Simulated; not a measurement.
# Angle-resolved view of monolayer T-MgBr2, strain +3 %

Wanted: the bands by layer, the work function or ionisation potential, and valence spectra of monolayer T-MgBr2, strain +3 %.

Main program and level: unnamed code; DFT, PBEsol, plane-wave PAW, scalar-relativistic; PAW set soft_1.

## Step 1: The structure

The cell holds 3 atoms: 2 Br and 1 Mg. Cell: a = 3.924 Å, b = 3.924 Å, c = 18.130 Å, α = 90.0°, β = 90.0°, γ = 120.0°. It derives from MgBr2. How the cell was made: sheets cut from a layered crystal; 1 sheet; biaxial strain (%): 3. Regions: L1, 1 atom (1 Br); L2, 1 atom (1 Mg); L3, 1 atom (1 Br). Vacuum lies along c.

## Step 2: Relaxing the atoms

The cut or typed positions aren't at rest, and spectra shift with geometry, so the relaxation comes first. A dispersion term is on.

Contents of input.yaml:

```yaml
crystal:
  lattice:
    - [3.9243, 0.0, 0.0]
    - [-1.96215, 3.3985434916, 0.0]
    - [0.0, 0.0, 18.13]
  atoms:
    - { symbol: Br, position: [0.333333333, 0.666666667, 0.586321015] }
    - { symbol: Mg, position: [0.0, 0.0, 0.5] }
    - { symbol: Br, position: [0.666666667, 0.333333333, 0.413678985] }
kpoints:
  mp_grid: { grid: [6, 6, 1] }
scf:
  occupations: { method: fermi_dirac, width: 0.02 }
  n_extra_bands: 8
hamiltonian:
  xc: pbesol
  pseudopotentials: { kind: paw, paw: { folder: soft_1 }, xc_functional: pbe }
  dispersion: d3bj
output:
  forces: true
  write_potential: true
  volumetric_format: []
relax:
  f_tol: 0.03
  max_steps: 45
```

Run with:

```sh
$ dft run input.yaml --threads 4 --pin off --max-ram 11264MiB --backend cpu --events-out ev --progress --plain --runs-dir out
```

Numbers of over 12 decimals in the logs are rounded to 6 here.

The program printed:

```text
scf.n_extra_bands = 8 over 12 filled bands (N_el = 24.0): the run solves 20 bands
Engine: dft, x86_64-unknown-linux-gnu
Pseudopotentials: kind: paw
Pseudopotential: Br, paw, valence charge 7, recommended cutoff 420 eV (normal), soft_1/Br.paw
Pseudopotential: Mg, paw, valence charge 10, recommended cutoff 420 eV (normal), soft_1/Mg.paw
Functional definition: PBEsol
  exchange = pbesol_x
  correlation = pbesol_c
Crystal: 3 atoms, lattice volume = 241.798 Å³
Basis set: ecut = 420 eV, 4753 PW (Γ), exchange–correlation on 54×54×250 points (8 copies of the dense FFT grid, shifted against one another)
Bands: 20, of which v1, the nominal top of the filled ones, is band 12 counted from 1 (11 counted from 0)
Symmetry: 12 space group operations
Space group: P-3m1 (ITA 164), of the structure as read, at distance tolerance 6.2e-5 Å
k-points: 7 of 36
Non-local potential: Br, projectors of the file, l = 0: 2, l = 1: 2, l = 2: 2
Non-local potential: Mg, projectors of the file, l = 0: 3, l = 1: 2, l = 2: 1
PAW form: soft (Blöchl's): semilocal exchange-correlation on the pseudo side does not see the compensation charge
PAW frozen core: Br, regenerated for the run's functional, and the local potential with it (the file was generated under x = pbe(κ = 0.804, μ = 0.219515), c = pbe(β = 0.066725))
PAW frozen core: Mg, regenerated for the run's functional, and the local potential with it (the file was generated under x = pbe(κ = 0.804, μ = 0.219515), c = pbe(β = 0.066725))
PAW one-centre angular grid: Br, 110 points (default); XC on 64 Gauss nodes
PAW one-centre angular grid: Mg, 110 points (default); XC on 64 Gauss nodes
Initial density: superposition of atomic densities (neutral atoms: chi_scale 0, normalization atom)
Initial wavefunctions: pseudopotential atomic-orbital guess
Functional: x = pbesol(κ = 0.804, μ = 0.123457), c = pbesol(β = 0.046)
SCF iter   1: F=—  HF=-7390.150951 eV  |F-HF|=—  |Δ(HF+E_count)|=         —  Δρ=1.35e-2  dr2=8.82e-1  ethr=3.10e-3  ⟨swp⟩=9.1  Hψ=876  notcnv=0
preconditioner: auto → none  [insulator: Δε(μ)=4.819 eV  Ē_g=12.754 eV  σ=0.020 eV  W_gap=1.00  n_scr=16 (ndim 8)  ℏωp=9.6 eV  f_vac=0.625  D(μ)=0.00/eV (n_scr^D=0)  ε∞_Penn≈1.6]
SCF iter   2: F=—  HF=-7389.892504 eV  |F-HF|=—  |Δ(HF+E_count)|=   2.58e-1  Δρ=5.95e-3  dr2=1.06e-1  ethr=3.10e-3  ⟨swp⟩=3.3  Hψ=284  notcnv=0  defer=19
SCF iter   3: F=—  HF=-7389.878920 eV  |F-HF|=—  |Δ(HF+E_count)|=   1.36e-2  Δρ=2.65e-3  dr2=2.56e-2  ethr=4.40e-4  ⟨swp⟩=2.4  Hψ=194  notcnv=0  defer=21
SCF iter   4: F=—  HF=-7389.875799 eV  |F-HF|=—  |Δ(HF+E_count)|=   3.12e-3  Δρ=9.80e-4  dr2=2.20e-3  ethr=1.07e-4  ⟨swp⟩=2.7  Hψ=193  notcnv=0  defer=21
SCF iter   5: F=—  HF=-7389.875929 eV  |F-HF|=—  |Δ(HF+E_count)|=   1.29e-4  Δρ=1.25e-4  dr2=2.10e-5  ethr=9.16e-6  ⟨swp⟩=2.0  Hψ=216  notcnv=0  defer=21
SCF iter   6: F=-7389.875946 eV  HF=-7389.875947 eV  |F-HF|=7.34e-7  |Δ(HF+E_count)|=   1.82e-5  Δρ=2.39e-5  dr2=8.59e-7  ethr=8.73e-8  ⟨swp⟩=12.0  Hψ=1098  notcnv=0
SCF 1 converged in 6 iterations: F = -7389.875946 eV  dr2 = 8.59e-7
  greatest PAW one-centre occupation: 1.000 electrons in one spin orbital (limit 2), on the Mg atom at site 1 (counted from 0), in its partial waves of l = 0
relax step   1: F+E_penalty+E_count = -7389.87594619 eV  Δ(F+E_penalty+E_count) = +0.000e0 eV  max|allowed force component| = 5.499e-1 eV/Å  Δτ_max = 0.0000 Å  (6 SCF iters, dr2 threshold 2.25e-5 eV, accepted)
Initial density: handed on by an earlier stage of this run
Initial wavefunctions: those handed on with the density
iter 1 solved again at ethr=2.52e-4 eV; its pass at ethr=3.10e-3 eV (dr2=6.05e-2 eV) is discarded
SCF iter   1: F=—  HF=-7389.920021 eV  |F-HF|=—  |Δ(HF+E_count)|=         —  Δρ=3.49e-3  dr2=6.95e-2  ethr=2.52e-4  ⟨swp⟩=1.3  Hψ=672  notcnv=0  defer=24
eigensolver tolerance schedule calibrated: the retry pair's looser diagonalisation under-reported the residual by θ = 0.13 (0.12/decade); ethr = c·dr2/N_el runs at the constant in force after the calibration composes with the one it found (an armed cap, an earlier calibration), c = 7.1e-2
preconditioner: auto → none  [insulator: Δε(μ)=4.803 eV  Ē_g=12.741 eV  σ=0.020 eV  W_gap=1.00  n_scr=16 (ndim 8)  ℏωp=9.6 eV  f_vac=0.652  D(μ)=0.00/eV (n_scr^D=0)  ε∞_Penn≈1.6]
SCF iter   2: F=—  HF=-7389.902160 eV  |F-HF|=—  |Δ(HF+E_count)|=   1.79e-2  Δρ=1.52e-3  dr2=1.13e-2  ethr=2.06e-4  ⟨swp⟩=3.0  Hψ=218  notcnv=0  defer=24
SCF iter   3: F=—  HF=-7389.898978 eV  |F-HF|=—  |Δ(HF+E_count)|=   3.18e-3  Δρ=7.35e-4  dr2=1.24e-3  ethr=3.35e-5  ⟨swp⟩=2.6  Hψ=219  notcnv=0  defer=24
SCF iter   4: F=—  HF=-7389.898713 eV  |F-HF|=—  |Δ(HF+E_count)|=   2.65e-4  Δρ=1.67e-4  dr2=5.10e-5  ethr=3.69e-6  ⟨swp⟩=2.1  Hψ=175  notcnv=0  defer=24
SCF iter   5: F=-7389.898712 eV  HF=-7389.898713 eV  |F-HF|=6.96e-7  |Δ(HF+E_count)|=   5.99e-7  Δρ=2.06e-5  dr2=1.47e-6  ethr=5.61e-8  ⟨swp⟩=12.0  Hψ=957  notcnv=0
SCF 2 converged in 5 iterations: F = -7389.898712 eV  dr2 = 1.47e-6
  Residual-converged pass: ⟨swp⟩=1.1  Hψ=169  notcnv=0  max |occ|·‖R‖ = 6.8e-9 eV (tolerance 1.0e-8 eV)  dr2=1.47e-6  dr2_onsite=6.32e-8  max |Δocc| = 0.0e0
relax step   2: F+E_penalty+E_count = -7389.89871200 eV  Δ(F+E_penalty+E_count) = -2.277e-2 eV  max|allowed force component| = 4.760e-1 eV/Å  Δτ_max = 0.1878 Å  (5 SCF iters, dr2 threshold 1.89e-5 eV, accepted)
SCF iter   1: F=—  HF=-7389.939939 eV  |F-HF|=—  |Δ(HF+E_count)|=         —  Δρ=1.53e-3  dr2=1.27e-2  ethr=6.20e-4  ⟨swp⟩=4.7  Hψ=448  notcnv=0  defer=22
preconditioner: auto → none  [insulator: Δε(μ)=4.744 eV  Ē_g=12.557 eV  σ=0.020 eV  W_gap=1.00  n_scr=16 (ndim 8)  ℏωp=9.6 eV  f_vac=0.641  D(μ)=0.00/eV (n_scr^D=0)  ε∞_Penn≈1.6]
SCF iter   2: F=—  HF=-7389.936930 eV  |F-HF|=—  |Δ(HF+E_count)|=   3.01e-3  Δρ=7.07e-4  dr2=2.51e-3  ethr=5.31e-5  ⟨swp⟩=3.0  Hψ=270  notcnv=0  defer=23
SCF iter   3: F=—  HF=-7389.936259 eV  |F-HF|=—  |Δ(HF+E_count)|=   6.71e-4  Δρ=3.67e-4  dr2=3.09e-4  ethr=1.05e-5  ⟨swp⟩=2.1  Hψ=189  notcnv=0  defer=23
SCF iter   4: F=-7389.936197 eV  HF=-7389.936198 eV  |F-HF|=1.21e-6  |Δ(HF+E_count)|=   6.11e-5  Δρ=8.74e-5  dr2=1.36e-5  ethr=5.90e-8  ⟨swp⟩=10.7  Hψ=1040  notcnv=0
SCF 3 converged in 4 iterations: F = -7389.936197 eV  dr2 = 1.36e-5
relax step   3: F+E_penalty+E_count = -7389.93619684 eV  Δ(F+E_penalty+E_count) = -3.748e-2 eV  max|allowed force component| = 3.366e-2 eV/Å  Δτ_max = 0.0869 Å  (4 SCF iters, dr2 threshold 1.42e-5 eV, accepted)
SCF iter   1: F=—  HF=-7389.936417 eV  |F-HF|=—  |Δ(HF+E_count)|=         —  Δρ=6.82e-5  dr2=4.24e-5  ethr=2.50e-6  ⟨swp⟩=3.3  Hψ=354  notcnv=0  defer=23
preconditioner: auto → none  [insulator: Δε(μ)=4.736 eV  Ē_g=12.574 eV  σ=0.020 eV  W_gap=1.00  n_scr=16 (ndim 8)  ℏωp=9.6 eV  f_vac=0.643  D(μ)=0.00/eV (n_scr^D=0)  ε∞_Penn≈1.6]
SCF iter   2: F=—  HF=-7389.936412 eV  |F-HF|=—  |Δ(HF+E_count)|=   4.41e-6  Δρ=3.49e-5  dr2=8.27e-6  ethr=1.77e-7  ⟨swp⟩=2.3  Hψ=228  notcnv=0  defer=23
SCF iter   3: F=—  HF=-7389.936410 eV  |F-HF|=—  |Δ(HF+E_count)|=   2.36e-6  Δρ=1.37e-5  dr2=3.06e-7  ethr=3.45e-8  ⟨swp⟩=2.0  Hψ=154  notcnv=0  defer=23
SCF iter   4: F=-7389.936410 eV  HF=-7389.936410 eV  |F-HF|=1.74e-9  |Δ(HF+E_count)|=   4.63e-8  Δρ=1.90e-6  dr2=7.99e-9  ethr=4.17e-10  ⟨swp⟩=10.1  Hψ=833  notcnv=0
SCF 4 converged in 4 iterations: F = -7389.936410 eV  dr2 = 7.99e-9
relax step   4: F+E_penalty+E_count = -7389.93640982 eV  Δ(F+E_penalty+E_count) = -2.130e-4 eV  max|allowed force component| = 1.266e-3 eV/Å  Δτ_max = 0.0060 Å  (4 SCF iters, accepted)
NSCF: frozen V_eff on 7 k-points
the band table was solved once a step of the walk had ended and its energy, with any forces and stress, was formed, with the checks that follow a solve (1206 applications of the Hamiltonian). They found nothing against the state; the energy, forces and stress were not computed again (output.eigenvalues in the input reference)
SCF converged after 4 iterations
Free energy (F): -7389.936410 eV
Harris-Foulkes:  -7389.936410 eV  (|F-HF|=1.74e-9)
Internal energy: -7389.936410 eV  (E = F + TS)
E sigma→0 (E₀):  -7389.936410 eV
Fermi energy:    -1.880648 eV
--- Per-component energies (eV) ---
  E_band       = -560.247916
  E_kinetic    = 334.355117
  E_local      = -9054.628834  (includes V_loc(G=0)·N_el)
  E_nonlocal   = 299.434435
  E_hartree    = 4084.002468
  E_xc         = -416.581235
  E_vxc        = -252.732196  (∫ρ·V_xc dr)
  E_paw        = -4828.539019  (= ΣΔE_a)
  E_vpaw       = -54.685007  (= ΣTr[D̂ρ^β])
  E_aug_tail   = -0.000166  (compensation charges beyond the density's cutoff)
  E_ewald      = 2192.205872
  E_disp       = -0.428450  (pairwise vdW)
  E_core_change = 0.243404  (= ΣΔE_core)
  E_smearing   = -0.000000  (= −TS)
  E_closure    = -0.000000  (closes the sum)
  Σ components = -7389.936410   (vs F -7389.936410, Δ=0.00e0)
--- Forces (eV/Å), atoms counted from 1 ---
  atom   1  Br     0.00000000     0.00000000    -0.00126597
  atom   2  Mg     0.00000000    -0.00000000     0.00000000
  atom   3  Br     0.00000000     0.00000000     0.00126597
  max |Σ_I F_I| component: 3.70e-17 eV/Å
--- Band table (eV; the first three rows and the last of 7) ---
  k-point 0: bands = [... 8 lower, -4.6196, -4.4812, -4.2580, -4.2580, 0.4788, 1.6389, 3.0499, 3.0709, ... 4 higher]
  k-point 1: bands = [... 8 lower, -4.8713, -4.8496, -4.3496, -4.3181, 1.3374, 2.4057, 3.2067, 3.3069, ... 4 higher]
  k-point 2: bands = [... 8 lower, -5.3509, -5.2060, -4.4925, -4.4475, 1.5316, 2.5378, 3.5852, 4.1707, ... 4 higher]
  k-point 6: bands = [... 8 lower, -6.4657, -5.7554, -4.6645, -4.6645, 2.2422, 4.1676, 4.1676, 5.0221, ... 4 higher]
--- Relaxed structure (4 steps of the walk, 4 accepted, 0 SCFs on fresh bases) ---
  F+E_penalty+E_count = -7389.93640982 eV   max|allowed force component| = 1.266e-3 eV/Å
  atoms:
    - { symbol: Br, position: [0.333333, 0.666667, 0.580428] }
    - { symbol: Mg, position: [0, 0, 0.500000] }
    - { symbol: Br, position: [0.666667, 0.333333, 0.419572] }
```

Wall time 10 s (4 threads of Intel Xeon at 2.50GHz (Skylake/Cascade Lake), shared host); peak memory 0.49 GiB.

Relaxation path:

| step | energy less that of the first step (eV) | largest force component (eV/Å) |
| --- | --- | --- |
| 1 | 0.0000 | 0.5499 |
| 2 | -0.0228 | 0.4760 |
| 3 | -0.0603 | 0.0337 |
| 4 | -0.0605 | 0.0013 |

Forces are held to the 12 operations that the run works with; a distortion that breaks them can't arise in this run.

The atoms that moved most (Å):

| atom | dx | dy | dz | length |
| --- | --- | --- | --- | --- |
| Br1 | 0.000 | 0.000 | -0.107 | 0.107 |
| Br3 | 0.000 | 0.000 | 0.107 | 0.107 |

Final coordinates:

```xyz
3
Lattice="3.9243 0.0000 0.0000 -1.9621 3.3985 0.0000 0.0000 0.0000 18.1300" Properties=species:S:1:pos:R:3
Br    0.0000    2.2657   10.5232
Mg    0.0000    0.0000    9.0650
Br    1.9621    1.1328    7.6068
```

This step gave:

| Item | Value |
| --- | --- |
| free energy | -7389.9364 eV |
| Fermi energy | -1.881 eV |
| symmetry operations | 12 |
| gap on the k-mesh | 4.737 eV |
| ionisation potential, upper face | 7.524 eV |
| upper vacuum level less the lowest empty level (Kohn–Sham affinity) | 2.787 eV |
| ionisation potential, lower face | 7.524 eV |

The relaxation ends 20 meV an atom lower, with a largest force component of 0.0013 eV/Å.

## Step 3: Layer-resolved bands, DOS and potential

The main run: bands along the zone's path, the projected DOS and the planar potential.

Contents of input.yaml:

```yaml
crystal:
  lattice:
    - [3.9242999997, 0.0, 0.0]
    - [-1.9621499999, 3.3985434918, 0.0]
    - [0.0, 0.0, 18.13]
  atoms:
    - { symbol: Br, position: [0.3333333333, 0.6666666667, 0.580427501] }
    - { symbol: Mg, position: [0.0, 0.0, 0.5] }
    - { symbol: Br, position: [0.6666666667, 0.3333333333, 0.419572499] }
kpoints:
  mp_grid: { grid: [12, 12, 1] }
scf:
  occupations: { method: fermi_dirac, width: 0.02 }
  n_extra_bands: 8
hamiltonian:
  xc: pbesol
  pseudopotentials: { kind: paw, paw: { folder: soft_1 }, xc_functional: pbe }
output:
  forces: true
  write_potential: true
  volumetric_format: []
  dos:
    projected: true
    de: 0.05
    e_range: [-30, 12]
    method: { smearing: { sigma: 0.12, scheme: gaussian } }
  eigenstates:
    kpoints:
      - [0.33333333, 0.33333333, 0.0]
      - [0.31666667, 0.31666667, 0.0]
      - [0.3, 0.3, 0.0]
      - [0.28333333, 0.28333333, 0.0]
      - [0.26666667, 0.26666667, 0.0]
      - [0.25, 0.25, 0.0]
      # [... 40 more points ...]
      - [0.36666667, 0.26666667, 0.0]
      - [0.35, 0.3, 0.0]
    e_range: [-8.0, 6.0]
    unfold:
      supercell_matrix: [[1, 0, 0], [0, 1, 0], [0, 0, 1]]
      layers:
        axis: 3
        edges: [0.198944, 0.439679, 0.466906, 0.533094, 0.560321, 0.801056]
```

The program printed:

```text
[...]
Crystal: 3 atoms, lattice volume = 241.798 Å³
Basis set: ecut = 420 eV, 4753 PW (Γ), exchange–correlation on 54×54×250 points (8 copies of the dense FFT grid, shifted against one another)
Bands: 20, of which v1, the nominal top of the filled ones, is band 12 counted from 1 (11 counted from 0)
Symmetry: 12 space group operations
[...]
k-points: 19 of 144
[...]
SCF iter   1: F=—  HF=-7389.754813 eV  |F-HF|=—  |Δ(HF+E_count)|=         —  Δρ=1.34e-2  dr2=7.89e-1  ethr=3.10e-3  ⟨swp⟩=8.6  Hψ=2443  notcnv=0
[...]
SCF iter   7: F=-7389.508274 eV  HF=-7389.508274 eV  |F-HF|=1.49e-8  |Δ(HF+E_count)|=   5.10e-7  Δρ=2.89e-6  dr2=2.11e-8  ethr=4.17e-10  ⟨swp⟩=18.6  Hψ=3408  notcnv=0
SCF 1 converged in 7 iterations: F = -7389.508274 eV  dr2 = 2.11e-8
[...]
NSCF: frozen V_eff on 48 k-points
SCF converged after 7 iterations
Free energy (F): -7389.508274 eV
[...]
Internal energy: -7389.508274 eV  (E = F + TS)
E sigma→0 (E₀):  -7389.508274 eV
Fermi energy:    -1.871587 eV
[...]
--- Forces (eV/Å), atoms counted from 1 ---
  atom   1  Br     0.00000000     0.00000000     0.02911361
  atom   2  Mg     0.00000000    -0.00000000     0.00000000
  atom   3  Br    -0.00000000    -0.00000000    -0.02911361
  max |Σ_I F_I| component: 9.25e-18 eV/Å
--- Band table (eV; the first three rows and the last of 19) ---
  k-point 0: bands = [... 8 lower, -4.6199, -4.4815, -4.2583, -4.2583, 0.4786, 1.6386, 3.0492, 3.0708, ... 4 higher]
  k-point 1: bands = [... 8 lower, -4.6878, -4.4645, -4.3777, -4.2700, 0.7487, 1.8995, 3.1068, 3.1299, ... 4 higher]
  k-point 2: bands = [... 8 lower, -4.8716, -4.8499, -4.3499, -4.3184, 1.3372, 2.4054, 3.2064, 3.3067, ... 4 higher]
  k-point 18: bands = [... 8 lower, -6.4660, -5.7557, -4.6648, -4.6648, 2.2421, 4.1674, 4.1674, 5.0219, ... 4 higher]
```

The job ended after 11 s (4 threads; peak memory 0.55 GiB; 29 s of CPU time).

In the SCF lines HF is the Harris–Foulkes energy and dr2 the Hartree energy of the density residual, in eV; the loop may stop once dr2 is under the threshold and the program's other checks hold. Hψ counts applications of the Hamiltonian.

This step gave:

* free energy: -7389.5083 eV
* Fermi energy: -1.872 eV
* zero of energy: valence-band maximum
* share of occupied states in no projected shell: 0.011 of the occupied states in the window
* upper vacuum level less the lowest empty level (Kohn–Sham affinity): 2.788 eV

A(k,E), total over k along the path and E. Zero: valence-band maximum.

Ten even steps from '_' (0.0 eV⁻¹) to '@' (7.2 eV⁻¹), each cell a mean:
```
::::::....::::..__::..______..::______________________::::::
______________..::____..::::____..::::::....______....______
__________________....______..::__________........__________
______________________::::::..______________________________
____________________________________________________________
____________________________________________________________
____________________________________________________________
____________________________________________________________
____________________________________________________________
____________________________________________________________
____________________________________________________________
____________________________________________________________
--::::::::::::==++**##@@@@@@##++============--------::::::--
..::::----==--::::----::..::--======--::..::::::::::::::....
::::::..__..::::--..__________..::....::::--::::----::::::::
....::::::::::..__________________::::______________..::....
====::::::::..::::..............::::..::::::::....::::::--==
::::::::::..__________________________..::::::....::::::::::
____________________________________________________________
____________________________________________________________
____________________________________________________________
____________________________________________________________
```
Columns: k along the path (Å⁻¹) from 0 to 2.53; rows upwards: E (eV) from -5.31 to 6.61.

(Part 1 of 2 ends here.)

[Logs are printed without paths, hosts, clocks, repeated set-up lines and the standing remarks that a program may print on its own settings, such as how far it seeks lower states.]

[Hosts, paths, dates, database ids (printed as entryN), source tags and the programs' standing remarks are cut or masked in the printed files.]

[Maps of the electrostatic potential energy from the program leave out the sawtooth potential of an applied field or a dipole correction, so their vacuum need not be flat; work functions include it.]
